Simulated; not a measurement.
# Lattice dynamics of HCl (I4/mmm), part 2 of 2

Aim: the phonons of HCl (I4/mmm) at a cell relaxed beforehand at this level. After the zone centre comes a 2×2×2 q mesh on a 8×8×8 k mesh.

DFT PBEsol, scalar-relativistic, plane waves, PAW.

So far. Step 2 (Linear response at the zone centre): Before it was imposed, the acoustic sum rule was missed by 1.9e-4 eV/Å² and the charge sum rule by 0.030 e. Small misses are needed for a sound result but don't prove that mesh and cutoff are converged. The lowest optical mode is imaginary, 1973.8i cm⁻¹, so the energy falls along it.

The database entry behind the starting cell is an old determination (1933), so it need not match the best structure at ambient conditions.

**3. Phonons on a q mesh**

Stability and thermal properties need the whole zone. Linear response on a 2×2×2 q mesh gives force constants as far as a supercell of that size would, and the tensors from the zone-centre run are typed in so that the long-range dipole term is interpolated apart.

Input file input.yaml:

```yaml
crystal:
  lattice:
    - [0.0, 3.7676009632, 3.7677657129]
    - [1.5335275155, 0.0, 3.7677657129]
    - [1.5335275155, 3.7676009632, 0.0]
  atoms:
    - { symbol: H, position: [0.0, 0.0, 0.0] }
    - { symbol: Cl, position: [0.5, 0.5, 0.5] }
kpoints:
  mp_grid: { grid: [8, 8, 8] }
hamiltonian:
  xc: pbesol
scf:
  occupations: { method: fixed }
output:
  eigenvalues: true
phonons:
  method: dfpt
  qmesh: [2, 2, 2]
  temperatures: { t_max: 1000, t_step: 50 }
  qpath:
    path:
      - [[0.0, 0.0, 0.0], [-0.49997814, 1.093e-05, -0.49998907], [4.373e-05, 0.50002186, -0.49997814], [0.0, 0.0, 0.0], [0.0, 0.33283318, 0.33283318]]
      - [[4.373e-05, 0.66718868, -0.33281132], [4.373e-05, 0.50002186, -0.49997814]]
      - [[-0.49997814, 1.093e-05, -0.49998907], [-0.49997814, 0.25001093, -0.24998907], [2.186e-05, 0.50001093, 1.093e-05], [0.0, 0.0, 0.0]]
    npoints: 10
  non_analytic_term:
    high_frequency_dielectric_tensor: [[7.5537, 0.0, 0.0], [0.0, 1.8863, 0.0], [0.0, 0.0, 1.8862]]
    born_effective_charges:
      - { species: H, tensor: [[6.1223, 0.0, 0.0], [0.0, 0.2548, 0.0], [0.0, 0.0, 0.255]] }
      - { species: Cl, tensor: [[-6.1223, 0.0, 0.0], [0.0, -0.2548, 0.0], [0.0, 0.0, -0.255]] }
    source: "zone-centre run at this cell"
```

Run with:

```
$ dft run input.yaml --threads 4 --pin off --max-ram 7168MiB --backend cpu --events-out ev --progress --plain --runs-dir out
```

Numbers of over 12 decimals in the logs are rounded to 6 here.

Log:

```text
[...]
Crystal: 2 atoms, lattice volume = 43.538 Å³
Basis set: ecut = 420 eV, 821 PW (Γ), exchange–correlation on 72×72×72 points (8 copies of the dense FFT grid, shifted against one another)
Bands: 8, of which v1, the nominal top of the filled ones, is band 4 counted from 1 (3 counted from 0)
Symmetry: 8 space group operations
k-points: 95 of 512
[...]
SCF iter   1: F=—  HF=-1076.903354 eV  |F-HF|=—  |Δ(HF+E_count)|=         —  Δρ=6.73e-3  dr2=9.03e-3  ethr=1.77e-3  ⟨swp⟩=5.2  Hψ=5361  notcnv=0  defer=168
[...]
SCF iter   7: F=-1076.902002 eV  HF=-1076.902002 eV  |F-HF|=2.50e-12  |Δ(HF+E_count)|=  7.31e-10  Δρ=1.39e-7  dr2=8.28e-12  ethr=1.00e-12  ⟨swp⟩=7.5  Hψ=5637  notcnv=0
SCF 1 converged in 7 iterations: F = -1076.902002 eV  dr2 = 8.28e-12
[...]
NSCF: frozen V_eff on 95 k-points
[...]
DFPT response loops at q = (0, 0, 0) (fractional): preconditioner auto → none (the input reference at scf.mixing.eps_inf says where Resta's filter doesn't serve); β = 0.50; Broyden in place of MSR1
[...]
WARN: phonons: 468 modes above zero would be rigid motions if what is in doubt were free, and are counted in the zero-point energy, free energy, entropy and heat capacity. With what each adds to F at 1000 K, by the weight of its row in the mesh: 2.91 cm⁻¹ (-0.000 eV; rigid weight 1.000, of which rotation 0.000), 3.38 cm⁻¹ (-0.000 eV; rigid weight 1.000, of which rotation 0.000), 5.20 cm⁻¹ (-0.000 eV; rigid weight 1.000, of which rotation 0.000), 5.97 cm⁻¹ (-0.000 eV; rigid weight 1.000, of which rotation 0.000), 6.01 cm⁻¹ (-0.000 eV; rigid weight 1.000, of which rotation 0.000), 6.97 cm⁻¹ (-0.000 eV; [rest of the remark cut]
SCF converged after 7 iterations
Free energy (F): -1076.902002 eV
[...]
Internal energy: -1076.902002 eV  (E = F + TS)
E sigma→0 (E₀):  -1076.902002 eV
Fermi energy:    -2.491264 eV
[...]
--- Band table (eV; the first three rows and the last of 95) ---
[...]
--- Phonons (Γ-DFPT): 6 representative perturbations + reference (Σ response iterations 24) ---
  ASR residual: 1.990e-4 → 0.000e0 eV/Å²; symmetrization residual: 3.774e-7 eV/Å²
  ASR residual per site (eV/Å²): 7.06e-5 1.99e-4
  Γ frequencies (cm⁻¹): -1973.84 -910.98 -910.98 0.00 0.00 0.00
--- Phonons (arbitrary-q DFPT): 5 irreducible q on the 2×2×2 mesh ---
  q = [0.0000, 0.0000, 0.0000] (star 1, of the zone-centre solve; hermiticity 5.38e-8, symmetrization 4.72e-15): -1973.84 -910.98 -910.98 -0.00 -0.00 0.00
  q = [0.0000, 0.0000, -0.5000] (star 4, 6 solved perturbations on 260 of 512 k-point pairs; hermiticity 1.64e-8, symmetrization 3.25e-15): -165.11 -164.67 455.54 647.56 653.25 1868.85
[...]
sum rule: each row above includes the acoustic sum rule's correction from the zone centre's row sums; it moved no ω² by more than (4.36 cm⁻¹)²
  mesh force constants: q→R imaginary residual 1.38e-49; ASR residual 1.990e-4 → 0.000e0 eV/Å²; symmetrization residual 1.421e-14 eV/Å²
  interpolated dispersion: 84 rows × 6 modes
  density of states and harmonic sums: on the 24×24×24 q-mesh, interpolated from the force constants of a 2×2×2 supercell (with the dipole–dipole term of supplied tensors)
  largest difference from the sums on the solved wave vectors: F 1.43e-1 eV, S 2.17e-4 and C_V 7.94e-5 eV/K
  zero-point energy: 0.120363 eV/cell   skipped modes (ω ≤ 0): 4575, of them read as no rigid motion or as one in doubt: 4572 (2.288e0 modes/cell left out, lowest -1973.85 cm⁻¹)   rigid motions above zero, counted: 468   left out of the sums: 3.81e-1 of the cell's modes: C_V's classical limit lies that fraction below 3 k_B per atom; for a crystal, a wire or a layer, F and S can be off by more, and a phonons.interpolated_qmesh denser along its periods is the remedy for the sampling
```

Wall time 29 s (4 threads of Arm Neoverse V2, shared host); peak memory 0.59 GiB.

This step gave:

```
sum-rule residual before enforcement                    : 1.99e-4 eV/Å²
lowest frequency on the path                            : -1974 cm⁻¹
highest frequency on the path or at a solved wavevector : 1945 cm⁻¹
lowest mode on the q mesh (acoustic modes at Γ apart)   : -1974 cm⁻¹
```

Frequencies (cm⁻¹) solved at each irreducible wavevector; negative means imaginary. Frequencies by wavevector, by row:

```
q in reciprocal lattice units  star  mode 1  mode 2  mode 3  mode 4  mode 5  mode 6
                        0 0 0     1   -1974    -911    -911       0       0       0
                     0 0 -0.5     4  -165.1  -164.7   455.5   647.6   653.2    1869
                  0 -0.5 -0.5     1   -1974  -897.2  -897.2    36.5    36.5    40.4
                  -0.5 0 -0.5     1   -1974  -912.7  -888.9    -5.8    28.2    36.4
                  -0.5 -0.5 0     1   -1974  -912.7  -888.9    -5.8    28.2    36.4
```

Interpolated from a 2×2×2 q mesh, rough between the solved points, with the LO-TO term (at Γ the limit along the path; where Γ stands inside the path, tables give the limit on arrival). Phonon branches along the path, in cm⁻¹:

```
     point  branch 1  branch 2  branch 3  branch 4  branch 5  branch 6
         Γ     -1974      -911      -889         0         0         0
   halfway     -1974      -912      -889        -4        20        26
         X     -1974      -913      -889        -6        28        36
   halfway     -1974      -904      -894        26        35        36
         M     -1974      -897      -897        36        36        40
   halfway     -1974      -908      -891        21        28        29
         Γ     -1974      -911      -889         0         0         0
   halfway      -235      -235       303       377       377      1945
         Z      -228      -228       309       386       386      1786
jump to Z0      -228      -228       309       386       386      1786
   halfway      -716      -716      -146        70        70       321
         M     -1974      -897      -897        36        36        40
 jump to X     -1974      -913      -889        -6        28        36
   halfway      -491      -484       138       142       186      1628
         P      -165      -165       455       650       650      1868
   halfway      -165      -165       456       649       652      1868
         N      -165      -165       456       648       653      1869
   halfway      -490      -487       138       138       188      1823
         Γ      -913      -911         0         0         0      1181
```

The phonon branches as a text plot (rows in cm⁻¹; labels by their first letter):

```
   1863 |                       ********         ************
   1700 |                      *                *            *
   1537 |                               *                     *
   1373 |                     *                                *
   1210 |                                      *                *
   1047 |                                *
    884 |
    720 |                           **              *****
    557 |                          *  *           **     **
    394 |                         ******         **********
    230 |                        **    **       *          **
     67 |************************        ********           *****
    -96 |                           **             *******
   -259 |                         **  **         **       **
   -423 |                        *      *       *           *
   -586 |                       *        *     *             *
   -749 |                      *          *   *               *
   -913 |**********************            ****                **
  -1076 |                                 *
  -1239 |                                     *
  -1402 |
  -1566 |
  -1729 |                                  * *
  -1892 |*********************              *
         Γ     X     M       Γ        Z|Z  M|X      P   N       Γ
```

Tetrahedra on a 24×24×24 mesh, mean over bins of 50 cm-1. Interpolated from a 2×2×2 q mesh, rough between the solved points. Phonon density of states against wavenumber; read off at these points:

```
wavenumber (cm⁻¹)  phonon density of states (1/cm⁻¹/cell)
            -1975                                  2.7e-4
            -1825                                  2.9e-4
            -1725                                  2.2e-4
            -1575                                  1.9e-4
            -1425                                  1.5e-4
            -1275                                  1.5e-4
            -1175                                  1.5e-4
            -1025                                  1.7e-4
             -875                                 0.00571
             -725                                  0.0018
             -625                                 0.00159
             -475                                 0.00127
             -325                                 0.00159
             -225                                  0.0033
             -175                                  0.0108
              -75                                  1.6e-4
               25                                  0.0137
               75                                 0.00888
              225                                 0.00323
              325                                 0.00276
              475                                 0.00226
              625                                 0.00541
              725                                  1.1e-4
              875                                  1.2e-4
             1025                                  1.4e-4
             1175                                  1.7e-4
             1275                                  2.0e-4
             1425                                  2.8e-4
             1575                                  3.8e-4
             1725                                  6.2e-4
             1825                                 0.00137
             1875                                 0.00594
             1975                                       0
```

The partial phonon density of states has structure finer than the step of the table below, so its rows give means over 100 cm⁻¹, whole bins alone (the curve runs from -1984 to 2010 cm⁻¹). Peaks (cm⁻¹: height): Cl -175.5: 0.00778, 50.5: 0.0118; H -878.8: 0.00453, -677.8: 0.00244, -527.2: 0.00234, 377.0: 0.00231, 527.7: 0.00255, 628.2: 0.0041, 1883.9: 0.00419.

Phonopy on the run's constants, 21x21x21 mesh, Gaussian sigma 28.5 cm-1. Interpolated from a 2×2×2 q mesh, rough between the solved points. Partial phonon density of states against wavenumber; means over each step; values in 1/cm⁻¹/cell:

```
wavenumber (cm⁻¹)       Cl        H
            -1900   6.2e-6   2.3e-4
            -1800   1.5e-5   4.7e-4
            -1700   3.0e-6   1.4e-4
            -1600        0   6.2e-5
            -1500   1.9e-6   1.4e-4
            -1400   1.0e-5   2.6e-4
            -1300   3.2e-6   2.0e-4
            -1200        0   1.1e-4
            -1100        0   7.3e-5
            -1000   2.5e-6   1.7e-4
             -900   9.6e-5  0.00313
             -800   1.1e-4  0.00287
             -700   1.1e-4  0.00175
             -600   1.0e-4  0.00101
             -500   2.0e-4  0.00132
             -400   4.7e-4   7.5e-4
             -300   8.5e-4   6.1e-4
             -200  0.00551   2.9e-4
             -100  0.00133   3.1e-5
                0  0.00572   2.1e-4
              100  0.00743   4.9e-4
              200  0.00299   7.9e-4
              300  0.00175   4.9e-4
              400  0.00233  0.00139
              500   7.7e-4  0.00169
              600   2.4e-5  0.00307
              700   1.7e-6  0.00102
              800        0   4.9e-5
              900   5.8e-6   1.2e-4
             1000   1.0e-5   1.4e-4
             1100   1.0e-5   1.9e-4
             1200   1.0e-5   2.3e-4
             1300   1.0e-5   1.6e-4
             1400   1.0e-5   2.3e-4
             1500   1.0e-5   3.5e-4
             1600   1.0e-5   3.9e-4
             1700   1.8e-5   5.6e-4
             1800   2.9e-5  0.00162
             1900   3.0e-5  0.00274
```

Second derivatives of the energy by pair, one row for each kind of neighbour of each atom listed. Each entry sums the pair over the periodic images of the supercell that the q mesh stands for, and in a polar crystal it holds the long-range dipole part too. Force constants by pair, by row:

```
atom  neighbour  distance (Å)  third of the trace (eV/Å²)  along the pair's line (eV/Å²)
  H1     itself             0                     -0.6385                              –
  H1         Cl         1.534                       3.321                           7.03
  H1          H         3.067                      -5.999                         -13.49
  H1         Cl         3.768                      0.0063                         0.0319
  H1          H         4.068                     -0.0075                        -0.0999
  H1          H         5.328                     -0.0035                        -0.0142
  H1         Cl         5.545                      0.0039                         0.0053
 Cl2     itself             0                      0.0515                              –
 Cl2          H         1.534                       3.321                           7.03
 Cl2         Cl         3.067                      -6.603                         -20.51
 Cl2          H         3.768                      0.0063                         0.0319
 Cl2         Cl         4.068                      -0.029                        -0.0991
 Cl2         Cl         5.328                     -0.0035                        -0.0103
 Cl2          H         5.545                      0.0039                         0.0053
```

Symmetry leaves 5 wavevectors to solve. The lowest mode among them, the acoustic zeros apart, lies at q = (-0.5, 0, -0.5) and is imaginary, 1973.8i cm⁻¹, so the energy falls along it.

**4. Isotope substitution, element Cl, natural mass 35.45 amu**

An isotope changes the mass and not the force constants, so no new electronic calculation is needed; the shifts show which modes move this element.

The same force constants with the mass of Cl changed from 35.450 to 36.966 u (phonopy, no LO-TO term). Both lists are sorted by frequency; levels can cross, so a row need not hold one and the same mode. Modes under 3 cm⁻¹ are left out. Isotope shifts, by row:

```
          q  rank  natural mass (cm⁻¹)  changed mass (cm⁻¹)
      0 0 0     1                -1974                -1973
      0 0 0     2                 -911               -910.5
      0 0 0     3                 -911               -910.5
   0 0 -0.5     1               -165.1               -161.7
   0 0 -0.5     2               -164.7               -161.3
   0 0 -0.5     3                455.5                446.1
   0 0 -0.5     4                647.6                647.6
   0 0 -0.5     5                653.2                653.2
   0 0 -0.5     6                 1869                 1869
0 -0.5 -0.5     1                -1974                -1973
0 -0.5 -0.5     2               -897.2               -896.7
0 -0.5 -0.5     3               -897.2               -896.7
0 -0.5 -0.5     4                36.46                35.72
0 -0.5 -0.5     5                36.47                35.74
0 -0.5 -0.5     6                40.38                39.57
-0.5 0 -0.5     1                -1974                -1973
-0.5 0 -0.5     2               -912.7               -912.1
-0.5 0 -0.5     3               -888.9               -888.4
-0.5 0 -0.5     4                 -5.8                -5.69
-0.5 0 -0.5     5                28.16                 27.6
-0.5 0 -0.5     6                36.44                 35.7
```

A mode of this element alone would shift by -2.07 %.

**5. Another isotope, element H, natural mass 1.008 amu**

The same for H, from 1.01 to 2.01 u.

The same force constants with the mass of H changed from 1.008 to 2.014 u (phonopy, no LO-TO term). Both lists are sorted by frequency; levels can cross, so a row need not hold one and the same mode. Modes under 3 cm⁻¹ are left out. Isotope shifts, by row:

```
          q  rank  natural mass (cm⁻¹)  changed mass (cm⁻¹)
      0 0 0     1                -1974                -1416
      0 0 0     2                 -911               -653.3
      0 0 0     3                 -911               -653.3
   0 0 -0.5     1               -165.1               -165.1
   0 0 -0.5     2               -164.7               -164.7
   0 0 -0.5     3                455.5                455.5
   0 0 -0.5     4                647.6                458.1
   0 0 -0.5     5                653.2                462.1
   0 0 -0.5     6                 1869                 1322
0 -0.5 -0.5     1                -1974                -1416
0 -0.5 -0.5     2               -897.2               -643.4
0 -0.5 -0.5     3               -897.2               -643.4
0 -0.5 -0.5     4                36.46                35.97
0 -0.5 -0.5     5                36.47                35.98
0 -0.5 -0.5     6                40.38                39.83
-0.5 0 -0.5     1                -1974                -1416
-0.5 0 -0.5     2               -912.7               -654.5
-0.5 0 -0.5     3               -888.9               -637.3
-0.5 0 -0.5     4                 -5.8                -5.73
-0.5 0 -0.5     5                28.16                27.78
-0.5 0 -0.5     6                36.44                35.95
```

A mode of this element alone would shift by -29.26 %.

**6. Results**

| Quantity | Value |
| --- | --- |
| space group (within 0.01 Å) | I4/mmm |
| volume per atom | 21.8 Å³ |
| gap on the k-mesh | 2.89 eV |
| highest optical mode at the zone centre (no LO-TO term) | -911 cm⁻¹ |
| top of the zone-centre spectrum with the field | 1351 cm⁻¹ |
| lowest optical zone-centre mode | -1974 cm⁻¹ |
| mean high-frequency dielectric constant | 3.78 |
| largest Born charge (third of the trace) | 2.21 e |
| lowest mode on the q mesh (acoustic modes at Γ apart) | -1974 cm⁻¹ |
| highest frequency on the path or at a solved wavevector | 1945 cm⁻¹ |
| imaginary modes on the 2×2×2 q mesh | yes |

In words: Modes are clearly imaginary (beyond 10i cm⁻¹) at 5 of the 5 irreducible wavevectors, most at q = (-0.5, -0.5, 0) (1973.8i cm⁻¹), so this structure is not a minimum of the energy. Without the field, the optical modes at Γ span -1974 to -911 cm⁻¹ (negative means imaginary). With the macroscopic field of the longitudinal modes the top of the zone-centre spectrum lies at 1351 cm⁻¹, against -911 cm⁻¹ without it. With the field response the log warns that the k mesh is coarse for the force constants too, so the frequencies may not be converged. The q mesh stands for a supercell only 6.1 Å across, so branches between the solved wavevectors are rough. Molecules or layers are held here by dispersion, which a functional without a dispersion term lacks, so the volume and the soft modes are poorly fixed (LDA binds such crystals far too tightly, GGAs too loosely). The relaxed cell left the space group of the starting entry, even within 0.1 Å, so it may not be the phase that the entry, or a measurement on it, describes. In at least one run the field response is not settled by the k meshes in reach, so its dielectric tensor, Born charges and longitudinal modes are rough. These are harmonic frequencies at zero temperature: anharmonic shifts, linewidths and thermal expansion are left out.

[Logs are printed without paths, hosts, clocks, repeated set-up lines and the standing remarks that a program may print on its own settings, such as how far it seeks lower states.]

[Hosts, paths, dates, database ids (printed as entryN), source tags and the programs' standing remarks are cut or masked in the printed files.]
